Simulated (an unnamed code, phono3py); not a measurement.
The system is LiH, space group Fm-3m.

The structure is cubic, space group Fm-3m (No. 225). Conventional cell: a = 3.908 Å, b = 3.908 Å, c = 3.908 Å, α = 90.00°, β = 90.00°, γ = 90.00°. Nearest to Li lie 6 H at 1.95 Å. Nearest to H lie 6 Li at 1.95 Å. Farther neighbours are not listed.

```cif
data_structure
_symmetry_space_group_name_H-M 'P 1'
_symmetry_Int_Tables_number 1
_cell_length_a 2.7636
_cell_length_b 2.7636
_cell_length_c 2.7636
_cell_angle_alpha 60.000
_cell_angle_beta 60.000
_cell_angle_gamma 60.000
_cell_volume 14.93
loop_
_atom_site_label
_atom_site_type_symbol
_atom_site_fract_x
_atom_site_fract_y
_atom_site_fract_z
_atom_site_occupancy
Li1 Li 0.00000 0.00000 0.00000 1
H2 H 0.50000 0.50000 0.50000 1
```

Method: DFT LDA, scalar-relativistic, plane waves, PAW; PAW set soft_1 (unnamed code). Run with cutoff 420 eV, 9×9×9 k-mesh, fixed occupations, search for lower states off, third order supercell 3×3×3, pair cutoff 2.914 Å, distances inside cutoff 2, atoms in the supercell 54, q-mesh of the transport sums 17×17×17, isotopes natural, dipole term asked on, 3×3×3 supercell, PAW set soft 1. The conductivities include the coherence part between close branches; the shares for grains, isotopes, branches and paths are of the relaxation-time populations alone. Cubic couplings among atoms farther apart than the pair cutoff are dropped, and neither the cutoff nor the q-mesh was shown to be converged here.

The database entry behind the starting cell differs from later determinations by our own check (the deuteride, about 0.2 % short), so it need not match the best structure at ambient conditions.

Give the lattice thermal conductivity against temperature at this level of theory.

Above the Debye range the phonon population grows as T, so three-phonon scattering makes the conductivity fall about as 1/T. The lattice thermal conductivity is 27.4 W/m/K at 300 K (RTA xx), going as T^-1.0 above 200 K; 30.4 W/m/K at 300 K (full xx), going as T^-1.0 above 200 K.

The lattice thermal conductivity by temperature:

```csv
temperature (K),RTA xx (W/m/K),full xx (W/m/K)
100,104,113
150,56.3,62.9
200,41.5,46.5
300,27.4,30.4
400,20.4,22.6
500,16.4,18.1
```

Measured cost of this study's runs, whether or not they are used above (LDA, LiH), all on 8 threads of Arm Neoverse V2, shared host:

| program | run | atoms | k-mesh | cutoff | q-mesh | supercell | third-order supercell | dense mesh | runs | wall time |
| --- | --- | --- | --- | --- | --- | --- | --- | --- | --- | --- |
| unnamed code | SCF | 2 | 8×8×8 | 420 eV | – | – | – | – | 1 | 0.75 s |
| unnamed code | cell relaxation | 2 | 10×10×10 | 420 eV | – | – | – | – | 2 | 0.4 to 0.75 s each |
| unnamed code | cell relaxation | 2 | 12×12×12 | 420 eV | – | – | – | – | 1 | 0.79 s |
| unnamed code | finite-displacement phonons and thermal conductivity (altered settings) | 2 in the unit cell | 9×9×9 | 420 eV | – | 3×3×3 | 3×3×3 | 17×17×17 | 1 | 2.2 min |
| unnamed code | finite-displacement phonons and thermal conductivity | 2 in the unit cell | 8×8×8 | 420 eV | 8×8×8 | – | 4×4×4 | 27×27×27 | 1 | 9 min |
| phono3py | three-phonon scattering from given force constants | 2 in the unit cell | – | – | – | 8×8×8 | 4×4×4 | 27×27×27 | 1 | 13 min |
| phono3py | three-phonon scattering from given force constants (altered settings) | 2 in the unit cell | – | – | – | 8×8×8 | 4×4×4 | 5×5×5 | 1 | 12 s |
| phono3py | three-phonon scattering from given force constants (altered settings) | 2 in the unit cell | – | – | – | 8×8×8 | 4×4×4 | 9×9×9 | 1 | 14 s |
| phono3py | three-phonon scattering from given force constants (altered settings) | 2 in the unit cell | – | – | – | 8×8×8 | 4×4×4 | 13×13×13 | 1 | 23 s |
| phono3py | three-phonon scattering from given force constants | 2 in the unit cell | – | – | – | 8×8×8 | 4×4×4 | 19×19×19 | 1 | 1.9 min |
| phono3py | three-phonon scattering from given force constants | 2 in the unit cell | – | – | – | 8×8×8 | 4×4×4 | 31×31×31 | 1 | 13 s |
| phono3py | three-phonon scattering from given force constants (altered settings) | 2 in the unit cell | – | – | – | 8×8×8 | 4×4×4 | – | 1 | 16 s |

[Logs are printed without paths, hosts, clocks, repeated set-up lines and the standing remarks that a program may print on its own settings, such as how far it seeks lower states.]

[Hosts, paths, dates, database ids (printed as entryN), source tags and the programs' standing remarks are cut or masked in the printed files.]

[A step with changed settings may run another functional than the one named; its input shows which.]
